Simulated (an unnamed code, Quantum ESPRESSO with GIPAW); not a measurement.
# 17O and 177Hf NMR of HfO2, calculated

Aim: the magnetic shielding tensor of every site in HfO2 and the field gradients at its nuclei.

Calculated with Quantum ESPRESSO with GIPAW 8.0dev (patched build); DFT, PBEsol, plane-wave PAW (pslibrary 1.0.0 recipes), scalar-relativistic, GIPAW; a patched development version of the program.

**1. Set-up**

It takes space group P2_1/c (No. 14, monoclinic). The conventional cell has a = 5.118 Å, b = 5.186 Å, c = 5.284 Å, α = 90.00°, β = 99.35°, γ = 90.00°. Nearest to Hf lie 7 O at 2.03 to 2.27 Å. Nearest to O lie 3 Hf at 2.03 to 2.12 Å. Nearest to O lie 4 Hf at 2.13 to 2.27 Å. Farther neighbours and most contacts between anions are not listed.

Structure file:

```cif
data_structure
_symmetry_space_group_name_H-M 'P 1'
_symmetry_Int_Tables_number 1
_cell_length_a 5.1180
_cell_length_b 5.1857
_cell_length_c 5.2841
_cell_angle_alpha 90.000
_cell_angle_beta 99.352
_cell_angle_gamma 90.000
_cell_volume 138.38
loop_
_atom_site_label
_atom_site_type_symbol
_atom_site_fract_x
_atom_site_fract_y
_atom_site_fract_z
_atom_site_occupancy
Hf1 Hf 0.27477 0.45595 0.70803 1
Hf2 Hf 0.72523 0.95595 0.79197 1
Hf3 Hf 0.72523 0.54405 0.29197 1
Hf4 Hf 0.27477 0.04405 0.20803 1
O5 O 0.06625 0.17268 0.85049 1
O6 O 0.93375 0.67268 0.64951 1
O7 O 0.93375 0.82732 0.14951 1
O8 O 0.06625 0.32732 0.35049 1
O9 O 0.45181 0.74273 0.97432 1
O10 O 0.54819 0.24273 0.52568 1
O11 O 0.54819 0.25727 0.02568 1
O12 O 0.45181 0.75727 0.47432 1
```

The cell is an entry of the Crystallography Open Database; it need not be the form that is stable at ambient conditions.

This structure had its atoms relaxed beforehand (DFT, PBEsol, plane-wave PAW (pslibrary 1.0.0 recipes), Quantum ESPRESSO with GIPAW), starting from the database entry, since shieldings follow bond lengths closely.

**2. The SCF step**

GIPAW is a response on top of the ground state, so the wavefunctions come first. Their errors pass straight into the induced current, hence the tight threshold. No empty states are asked for: the response is solved without them. The mesh has a spacing of 0.32 Å⁻¹ at most. The PAW files were made with ld1.x from the pslibrary 1.0.0 recipes, with GIPAW reconstruction switched on.

Input file run_scf.py:

```python
from ase import Atoms
from ase.calculators.espresso import Espresso, EspressoProfile

atoms = Atoms(
    ['Hf', 'Hf', 'Hf', 'Hf', 'O', 'O', 'O', 'O', 'O', 'O', 'O', 'O'],
    cell=[
        [5.11800000, 0.00000000, 0.00000000],
        [0.00000000, 5.18570000, 0.00000000],
        [-0.85866306, 0.00000000, 5.21386714],
    ],
    scaled_positions=[
        [0.27476874, 0.45595350, 0.70803006],
        [0.72523126, 0.95595350, 0.79196994],
        [0.72523126, 0.54404650, 0.29196994],
        [0.27476874, 0.04404650, 0.20803006],
        [0.06625492, 0.17268388, 0.85048691],
        [0.93374508, 0.67268388, 0.64951309],
        [0.93374508, 0.82731612, 0.14951309],
        [0.06625492, 0.32731612, 0.35048691],
        [0.45181249, 0.74273068, 0.97432287],
        [0.54818751, 0.24273068, 0.52567713],
        [0.54818751, 0.25726932, 0.02567713],
        [0.45181249, 0.75726932, 0.47432287],
    ],
    pbc=True,
)
atoms.calc = Espresso(
    profile=EspressoProfile(command='mpirun -np 4 pw.x -nk 4', pseudo_dir='./'),
    pseudopotentials={
        'Hf': 'Hf.pbesol-spn-kjpaw_psl.1.0.0-gipaw.UPF',
        'O': 'O.pbesol-n-kjpaw_psl.1.0.0-gipaw.UPF',
    },
    input_data={
        'control': {'calculation': 'scf', 'prefix': 'x', 'outdir': './tmp/'},
        'system': {'ecutwfc': 55, 'ecutrho': 330, 'nbnd': 48},
        'electrons': {'conv_thr': 1.0e-10, 'mixing_beta': 0.7, 'electron_maxstep': 100},
    },
    kpts=(4, 4, 4),
    koffset=(1, 1, 1),
)
print('energy', atoms.get_potential_energy(), 'eV')
```

ASE writes espresso.pwi from it and starts pw.x, whose log goes to espresso.pwo.

Input file espresso.pwi:

```
&CONTROL
   calculation      = 'scf'
   outdir           = './tmp/'
   prefix           = 'x'
   pseudo_dir       = './'
/
&SYSTEM
   nbnd             = 48
   ecutwfc          = 55
   ecutrho          = 330
   ntyp             = 2
   nat              = 12
   ibrav            = 0
/
&ELECTRONS
   electron_maxstep = 100
   conv_thr         = 1e-10
   mixing_beta      = 0.7
/
&IONS
/
&CELL
/
&FCP
/
&RISM
/
ATOMIC_SPECIES
Hf 178.49 Hf.pbesol-spn-kjpaw_psl.1.0.0-gipaw.UPF
O 15.999 O.pbesol-n-kjpaw_psl.1.0.0-gipaw.UPF

K_POINTS automatic
4 4 4  1 1 1

CELL_PARAMETERS angstrom
5.11800000000000 0.00000000000000 0.00000000000000
0.00000000000000 5.18570000000000 0.00000000000000
-0.85866306000000 0.00000000000000 5.21386714000000

ATOMIC_POSITIONS angstrom
Hf 0.7983071534 2.3644380649 3.6915746640  
Hf 3.0316982566 4.9572880650 4.1292260460  
Hf 3.4610297866 2.8212619350 1.5222924760  
Hf 1.2276386834 0.2284119351 1.0846410940  
O -0.3911890121 0.8954867965 4.4343257530  
O 4.2211944221 3.4883367965 3.3864749570  
O 4.6505259521 4.2902132035 0.7795413870  
O 0.0381425179 1.6973632035 1.8273921830  
O 1.4757612668 3.8515784873 5.0799899956  
O 2.3542441432 1.2587284873 2.7408107144  
O 2.7835756732 1.3341215127 0.1338771444  
O 1.9050927968 3.9269715127 2.4730564256
```

Run with:

```bash
$ python run_scf.py
```

The program printed:

```text
Warning: card &CELL ignored
Warning: card &FCP ignored
Warning: card &RISM ignored

     using ibrav=0 with symmetry is DISCOURAGED, use correct ibrav instead

     bravais-lattice index     =            0
     lattice parameter (alat)  =       9.6716  a.u.
     unit-cell volume          =     933.8223 (a.u.)^3
     number of atoms/cell      =           12
     number of atomic types    =            2
     number of electrons       =        96.00
     number of Kohn-Sham states=           48
     kinetic-energy cutoff     =      55.0000  Ry
     charge density cutoff     =     330.0000  Ry
     scf convergence threshold =      1.0E-10
     mixing beta               =       0.7000
     number of iterations used =            8  plain     mixing
     Exchange-correlation= SLA-PW-PSX-PSC
                           (   1   4  10   8   0   0   0)
[...]
Hf               12.00   178.49000     Hf( 1.00)
     O                 6.00    15.99900     O ( 1.00)

      4 Sym. Ops., with inversion, found ( 2 have fractional translation)
[...]
number of k points=    16
[...]
Dense  grid:    94537 G-vectors     FFT dimensions: (  60,  60,  60)

     Smooth grid:    51463 G-vectors     FFT dimensions: (  45,  48,  48)

     Initial potential from superposition of free atoms

     starting charge      95.9929, renormalised to      96.0000
     Starting wfcs are   72 randomized atomic wfcs

     Self-consistent Calculation

     iteration #  1     ecut=    55.00 Ry     beta= 0.70
     Davidson diagonalization with overlap
     ethr =  1.00E-02,  avg # of iterations =  1.0

     total energy              =   -3077.44097306 Ry
     estimated scf accuracy    <       4.27395495 Ry

     iteration #  2     ecut=    55.00 Ry     beta= 0.70
     Davidson diagonalization with overlap
     ethr =  4.45E-03,  avg # of iterations =  6.9

     total energy              =   -3079.23911140 Ry
     estimated scf accuracy    <       5.15324294 Ry

     iteration #  3     ecut=    55.00 Ry     beta= 0.70
     Davidson diagonalization with overlap
     ethr =  4.45E-03,  avg # of iterations =  2.0

     total energy              =   -3078.95902789 Ry
     estimated scf accuracy    <       1.04896005 Ry

[...]
total energy              =   -3079.95066901 Ry
[...]
iteration # 30     ecut=    55.00 Ry     beta= 0.70
     Davidson diagonalization with overlap
     ethr =  2.83E-13,  avg # of iterations =  6.3

     total energy              =   -3079.95066901 Ry
     estimated scf accuracy    <          1.7E-10 Ry

     iteration # 31     ecut=    55.00 Ry     beta= 0.70
     Davidson diagonalization with overlap
     ethr =  1.73E-13,  avg # of iterations =  1.3

     End of self-consistent calculation
     [one-electron energies left out]

!    total energy              =   -3079.95066901 Ry
     total all-electron energy =   -121793.947780 Ry
     estimated scf accuracy    <          9.3E-11 Ry

     The total energy is the sum of the following terms:
     one-electron contribution =    -126.92220602 Ry
     hartree contribution      =     125.57573104 Ry
     xc contribution           =    -224.39019164 Ry
     ewald contribution        =    -519.29506393 Ry
     one-center paw contrib.   =   -2334.91893846 Ry

     convergence has been achieved in  31 iterations
[...]
JOB DONE.
```

Elapsed: 2.4 min, on 4 MPI ranks of Arm Neoverse V1, shared host; peak memory 0.85 GiB; 9.4 min of CPU time.

It converged in 31 cycles to an estimated accuracy of 9e-11 Ry, on 16 irreducible k-points.

**3. GIPAW: job nmr**

The job finds the current that a weak uniform field induces (applied as a long wave, q_gipaw) and the field that this current makes at each nucleus. On atoms with p or d valence electrons much of the paramagnetic part arises close to the nucleus, where the PAW partial waves rebuild the true states. pawproj makes the reconstruction use the PAW data sets' own projectors.

Input file nmr.in:

```
&inputgipaw
  job = 'nmr'
  prefix = 'x'
  tmp_dir = './tmp/'
  restart_mode = 'from_scratch'
  verbosity = 'low'
  q_gipaw = 0.01
  spline_ps = .true.
  conv_threshold = 1.0d-11
  use_nmr_macroscopic_shape = .false.
  pawproj(1) = .true.
  pawproj(2) = .true.
/
```

Run with:

```bash
$ mpirun -np 4 gipaw.x -in nmr.in > nmr.out
```

The program printed:

```text
[banner, memory and clock lines left out]
[a note of our patched build left out]

     Parallelizing q-star over 1 images

     IMPORTANT: XC functional enforced from input :
     Exchange-correlation= PBESOL
                           (   1   4  10   8   0   0   0)
     Any further DFT definition will be discarded
     Please, verify this is what you really want

[...]
projs nearly linearly dependent: l=0  n1,n2= 1, 2  s=  0.99147125
[...]
alpha_pv=    120.3612 eV

     spline_ps is .false., expect some extrapolation errors

     q-space interpolation up to    66.00 Rydberg

     GIPAW job: nmr
     NMR macroscopic correction: no
[...]
Computing the magnetic susceptibility     isolve=0    ethr=  0.1000E-10
     Starting from scratch
     k-point #    1 of    16      pool #  1    cpu time:       1.5
[...]
End of magnetic susceptibility calculation

     f-sum rule (1st term):
          -100.3526          0.0000          0.0057
             0.0000       -100.3523          0.0000
             0.0055          0.0000       -100.3466

     f-sum rule (2nd term):
            -1.8191          0.0000         -0.0062
             0.0000         -1.8186          0.0000
            -0.0060          0.0000         -1.8250

     f-sum rule (should be  -102.1746):
          -102.1717          0.0000         -0.0005
             0.0000       -102.1709          0.0000
            -0.0005          0.0000       -102.1716

[... susceptibilities left out ...]
     Contributions to the NMR chemical shifts: -------------------------------

     Macroscopic shape contribution in ppm:                    0.00
             0.0000          0.0000          0.0000
             0.0000          0.0000          0.0000
             0.0000          0.0000          0.0000

     Core contribution in ppm:

     Atom  1  Hf  pos: (  0.155980  0.461985  0.721292)  core sigma:        8991.76
     Atom  2  Hf  pos: (  0.592360  0.968599  0.806805)  core sigma:        8991.76
     Atom  3  Hf  pos: (  0.676247  0.551243  0.297439)  core sigma:        8991.76
     Atom  4  Hf  pos: (  0.239867  0.044629  0.211927)  core sigma:        8991.76
     Atom  5  O   pos: ( -0.076434  0.174968  0.866418)  core sigma:         270.50
     Atom  6  O   pos: (  0.824774  0.681582  0.661679)  core sigma:         270.50
     Atom  7  O   pos: (  0.908661  0.838260  0.152314)  core sigma:         270.50
     Atom  8  O   pos: (  0.007453  0.331646  0.357052)  core sigma:         270.50
     Atom  9  O   pos: (  0.288347  0.752555  0.992573)  core sigma:         270.50
     Atom 10  O   pos: (  0.459993  0.245941  0.535524)  core sigma:         270.50
     Atom 11  O   pos: (  0.543880  0.260672  0.026158)  core sigma:         270.50
     Atom 12  O   pos: (  0.372234  0.767286  0.483208)  core sigma:         270.50

     Bare contribution in ppm:

     Atom  1  Hf  pos: (  0.155980  0.461985  0.721292)  bare sigma:          29.27
[...]
Atom  2  Hf  pos: (  0.592360  0.968599  0.806805)  bare sigma:          29.27
[...]
Atom  3  Hf  pos: (  0.676247  0.551243  0.297439)  bare sigma:          29.27
[...]
Atom  4  Hf  pos: (  0.239867  0.044629  0.211927)  bare sigma:          29.27
[...]
Atom  5  O   pos: ( -0.076434  0.174968  0.866418)  bare sigma:         -40.48
[...]
Atom  6  O   pos: (  0.824774  0.681582  0.661679)  bare sigma:         -40.48
[...]
Atom  7  O   pos: (  0.908661  0.838260  0.152314)  bare sigma:         -40.48
[...]
Atom  8  O   pos: (  0.007453  0.331646  0.357052)  bare sigma:         -40.48
[...]
Atom  9  O   pos: (  0.288347  0.752555  0.992573)  bare sigma:         -24.06
[...]
Atom 10  O   pos: (  0.459993  0.245941  0.535524)  bare sigma:         -24.06
[...]
Atom 11  O   pos: (  0.543880  0.260672  0.026158)  bare sigma:         -24.06
[...]
Atom 12  O   pos: (  0.372234  0.767286  0.483208)  bare sigma:         -24.06
[...]
Diamagnetic contribution in ppm:

     Atom  1  Hf  pos: (  0.155980  0.461985  0.721292)  dia sigma:         -46.95
[...]
Atom  2  Hf  pos: (  0.592360  0.968599  0.806805)  dia sigma:         -46.95
[...]
Atom  3  Hf  pos: (  0.676247  0.551243  0.297439)  dia sigma:         -46.95
[...]
Atom  4  Hf  pos: (  0.239867  0.044629  0.211927)  dia sigma:         -46.95
[...]
Atom  5  O   pos: ( -0.076434  0.174968  0.866418)  dia sigma:          17.76
[...]
Atom  6  O   pos: (  0.824774  0.681582  0.661679)  dia sigma:          17.76
[...]
Atom  7  O   pos: (  0.908661  0.838260  0.152314)  dia sigma:          17.76
[...]
Atom  8  O   pos: (  0.007453  0.331646  0.357052)  dia sigma:          17.76
[...]
Atom  9  O   pos: (  0.288347  0.752555  0.992573)  dia sigma:          17.68
[...]
Atom 10  O   pos: (  0.459993  0.245941  0.535524)  dia sigma:          17.68
[...]
Atom 11  O   pos: (  0.543880  0.260672  0.026158)  dia sigma:          17.68
[...]
Atom 12  O   pos: (  0.372234  0.767286  0.483208)  dia sigma:          17.68
[...]
Paramagnetic contribution in ppm:

     Atom  1  Hf  pos: (  0.155980  0.461985  0.721292)  para sigma:       -6792.48
[...]
Atom  2  Hf  pos: (  0.592360  0.968599  0.806805)  para sigma:       -6792.48
[...]
Atom  3  Hf  pos: (  0.676247  0.551243  0.297439)  para sigma:       -6792.48
[...]
Atom  4  Hf  pos: (  0.239867  0.044629  0.211927)  para sigma:       -6792.48
[...]
Atom  5  O   pos: ( -0.076434  0.174968  0.866418)  para sigma:        -164.16
[...]
Atom  6  O   pos: (  0.824774  0.681582  0.661679)  para sigma:        -164.16
[...]
Atom  7  O   pos: (  0.908661  0.838260  0.152314)  para sigma:        -164.16
[...]
Atom  8  O   pos: (  0.007453  0.331646  0.357052)  para sigma:        -164.16
[...]
Atom  9  O   pos: (  0.288347  0.752555  0.992573)  para sigma:        -122.47
[...]
Atom 10  O   pos: (  0.459993  0.245941  0.535524)  para sigma:        -122.47
[...]
Atom 11  O   pos: (  0.543880  0.260672  0.026158)  para sigma:        -122.47
[...]
Atom 12  O   pos: (  0.372234  0.767286  0.483208)  para sigma:        -122.47
[...]
Paramagnetic US occ-occ contribution in ppm:

     Atom  1  Hf  pos: (  0.155980  0.461985  0.721292)  para_oo sigma:         -24.15
[...]
Atom  2  Hf  pos: (  0.592360  0.968599  0.806805)  para_oo sigma:         -24.15
[...]
Atom  3  Hf  pos: (  0.676247  0.551243  0.297439)  para_oo sigma:         -24.15
[...]
Atom  4  Hf  pos: (  0.239867  0.044629  0.211927)  para_oo sigma:         -24.15
[...]
Atom  5  O   pos: ( -0.076434  0.174968  0.866418)  para_oo sigma:          -0.10
[...]
Atom  6  O   pos: (  0.824774  0.681582  0.661679)  para_oo sigma:          -0.10
[...]
Atom  7  O   pos: (  0.908661  0.838260  0.152314)  para_oo sigma:          -0.10
[...]
Atom  8  O   pos: (  0.007453  0.331646  0.357052)  para_oo sigma:          -0.10
[...]
Atom  9  O   pos: (  0.288347  0.752555  0.992573)  para_oo sigma:          -0.12
[...]
Atom 10  O   pos: (  0.459993  0.245941  0.535524)  para_oo sigma:          -0.12
[...]
Atom 11  O   pos: (  0.543880  0.260672  0.026158)  para_oo sigma:          -0.12
[...]
Atom 12  O   pos: (  0.372234  0.767286  0.483208)  para_oo sigma:          -0.12
[...]
Paramagnetic US L_R Q_R contribution in ppm:

     Atom  1  Hf  pos: (  0.155980  0.461985  0.721292)  para_lq sigma:        2835.02
[...]
Atom  2  Hf  pos: (  0.592360  0.968599  0.806805)  para_lq sigma:        2835.02
[...]
Atom  3  Hf  pos: (  0.676247  0.551243  0.297439)  para_lq sigma:        2835.02
[...]
Atom  4  Hf  pos: (  0.239867  0.044629  0.211927)  para_lq sigma:        2835.02
[...]
Atom  5  O   pos: ( -0.076434  0.174968  0.866418)  para_lq sigma:        -206.42
[...]
Atom  6  O   pos: (  0.824774  0.681582  0.661679)  para_lq sigma:        -206.42
[...]
Atom  7  O   pos: (  0.908661  0.838260  0.152314)  para_lq sigma:        -206.42
[...]
Atom  8  O   pos: (  0.007453  0.331646  0.357052)  para_lq sigma:        -206.42
[...]
Atom  9  O   pos: (  0.288347  0.752555  0.992573)  para_lq sigma:        -208.28
[...]
Atom 10  O   pos: (  0.459993  0.245941  0.535524)  para_lq sigma:        -208.28
[...]
Atom 11  O   pos: (  0.543880  0.260672  0.026158)  para_lq sigma:        -208.28
[...]
Atom 12  O   pos: (  0.372234  0.767286  0.483208)  para_lq sigma:        -208.28
[...]
Total NMR chemical shifts in ppm: ---------------------------------------
     (adopting the Simpson convention for anisotropy and asymmetry)-----------

     Atom  1  Hf  pos: (  0.155980  0.461985  0.721292)  Total sigma:        4992.48
          5051.2741        211.6806       -217.8853
           154.7530       5121.0907         43.3417
          -206.9042         45.1005       4805.0698

     Hf      1    anisotropy:   -521.96    eta:    0.7578
[...]
Atom  2  Hf  pos: (  0.592360  0.968599  0.806805)  Total sigma:        4992.48
[... its tensor is left out ...]
     Atom  3  Hf  pos: (  0.676247  0.551243  0.297439)  Total sigma:        4992.48
[... its tensor is left out ...]
     Atom  4  Hf  pos: (  0.239867  0.044629  0.211927)  Total sigma:        4992.48
[... its tensor is left out ...]
     Atom  5  O   pos: ( -0.076434  0.174968  0.866418)  Total sigma:        -122.90
          -130.7368         47.8896        -58.6835
            72.1889        -70.9881         54.0516
           -72.2249         29.8706       -166.9751

     O       5    anisotropy:   -183.44    eta:    0.4574
[...]
Atom  6  O   pos: (  0.824774  0.681582  0.661679)  Total sigma:        -122.90
[... its tensor is left out ...]
     Atom  7  O   pos: (  0.908661  0.838260  0.152314)  Total sigma:        -122.90
[... its tensor is left out ...]
     Atom  8  O   pos: (  0.007453  0.331646  0.357052)  Total sigma:        -122.90
[... its tensor is left out ...]
     Atom  9  O   pos: (  0.288347  0.752555  0.992573)  Total sigma:         -66.75
           -26.7349        -10.5887        -56.6790
             2.3677        -74.0743         28.9141
           -36.8004         56.9628        -99.4289

     O       9    anisotropy:   -114.38    eta:    0.8481
[...]
Atom 10  O   pos: (  0.459993  0.245941  0.535524)  Total sigma:         -66.75
[... its tensor is left out ...]
     Atom 11  O   pos: (  0.543880  0.260672  0.026158)  Total sigma:         -66.75
[... its tensor is left out ...]
     Atom 12  O   pos: (  0.372234  0.767286  0.483208)  Total sigma:         -66.75
[... its tensor is left out ...]
```

The job ended after 22 min (4 MPI ranks; peak memory 0.47 GiB).

The f-sum rule is met to 0.0037 of 102.2 (0.004 %). Converged shieldings require that this miss be small, but a small miss does not prove them.

From the symmetric part of each tensor, with principal values σ11 ≤ σ22 ≤ σ33: σ_iso is their mean, the span is σ33 − σ11 and the skew 3(σ_iso − σ22)/span. (gipaw.x prints an anisotropy in another convention.)

| site | atom no. | atoms in cell | σ_iso (ppm) | span (ppm) | skew |
| --- | --- | --- | --- | --- | --- |
| Hf | 1 | 4 | 4992 | 654 | -0.19 |
| O(1) | 5 | 4 | -122.9 | 211.4 | -0.47 |
| O(2) | 9 | 4 | -66.7 | 146.7 | -0.12 |

The macroscopic shape term is switched off. For a spherical sample the valence susceptibility of this run would add about 5 ppm to every site, a rough estimate, since the susceptibility converges slowly and lacks part of the PAW terms. Differences within the crystal don't depend on it, but shieldings of different compounds can't be compared to better than a few ppm without it.

In this run the largest span among the lighter atoms is that of O(1) (site symmetry 1), with principal values -245.2, -89.7 and -33.8 ppm.

How the isotropic values are made up (ppm). The core part is that of the free atom's core; bare is the current of the smooth valence states; the last two are what the PAW spheres add to the diamagnetic and the paramagnetic current:

| site | core | bare | reconstruction, dia | reconstruction, para |
| --- | --- | --- | --- | --- |
| Hf | 8991.8 | 29.3 | -47.0 | -3981.6 |
| O(1) | 270.5 | -40.5 | 17.8 | -370.7 |
| O(2) | 270.5 | -24.1 | 17.7 | -330.9 |

(Part 1 of 2 ends here.)

[Banner, clock, file and message-heading lines were taken out of the pw.x and gipaw.x logs.]

[Logs are printed without paths, hosts, clocks, repeated set-up lines and the standing remarks that a program may print on its own settings, such as how far it seeks lower states.]

[Hosts, paths, dates, database ids (printed as entryN), source tags and the programs' standing remarks are cut or masked in the printed files.]

[Where no reference line passes its bar on scatter, no shift is given, so a measured shift of this compound may stand uncompared.]
